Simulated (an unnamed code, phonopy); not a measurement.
Records of electronic-structure calculations.

KF (Carobbiite, Fm-3m): thermal expansion under pressure. It takes space group Fm-3m (No. 225, cubic). Conventional cell: a = 5.448 Å, b = 5.448 Å, c = 5.448 Å, α = 90.00°, β = 90.00°, γ = 90.00°. K has 6 F at 2.72 Å nearest. F has 6 K at 2.72 Å nearest. Farther neighbours and most contacts between anions are not listed. The calculation used DFT RPBE, scalar-relativistic, plane waves, PAW in the unnamed code and phonopy 4.10.0, with cutoff 487.2 eV, 8×8×8 k-mesh, fixed occupations, highest temperature 800 K, 4×4×4 q-mesh in one of its runs. The settings of these figures are RPBE, 487.2 eV, k 8×8×8, q 4×4×4, 2 GPa and the volume expansion coefficient at 298 K is 109.1 1e-6/K. The C_P at 298 K is 25.04 J/mol-atom/K and the entropy at 298 K is 35.71 J/mol-atom/K. The isothermal bulk modulus at 298 K is 26.99 GPa, the Grüneisen parameter at 298 K is 1.554 and the volume at 298 K is 20.88 Å³/atom. The principal linear expansion coefficients at 298 K are 36.38, 36.38, 36.38 1e-6/K. It took 8 runs, 16 min in all on 4 threads of Arm Neoverse V2, shared host (the runs of this entry). Near room temperature and at 2 GPa KF (Carobbiite) expands by 109 × 10⁻⁶/K in volume by RPBE, with C_P = 25.0 J/(mol K) per mole of atoms and B_T = 27.0 GPa. Between 298.15 and 800 K the bulk modulus falls by 39 % and the Grüneisen parameter grows; in this range the quasi-harmonic approximation, which lacks anharmonicity at fixed volume, tends to overshoot. The program's warnings: thermal expansion settings.

```xyz
2
Lattice="0.0000 2.7242 2.7242 2.7242 0.0000 2.7242 2.7242 2.7242 0.0000" Properties=species:S:1:pos:R:3 pbc="T T T"
K     0.0000    0.0000    0.0000
F     2.7242    2.7242    2.7242
```

[Logs are printed without paths, hosts, clocks, repeated set-up lines and the standing remarks that a program may print on its own settings, such as how far it seeks lower states.]

[Hosts, paths, dates, database ids (printed as entryN), source tags and the programs' standing remarks are cut or masked in the printed files.]

[A step with changed settings may run another functional than the one named; its input shows which.]
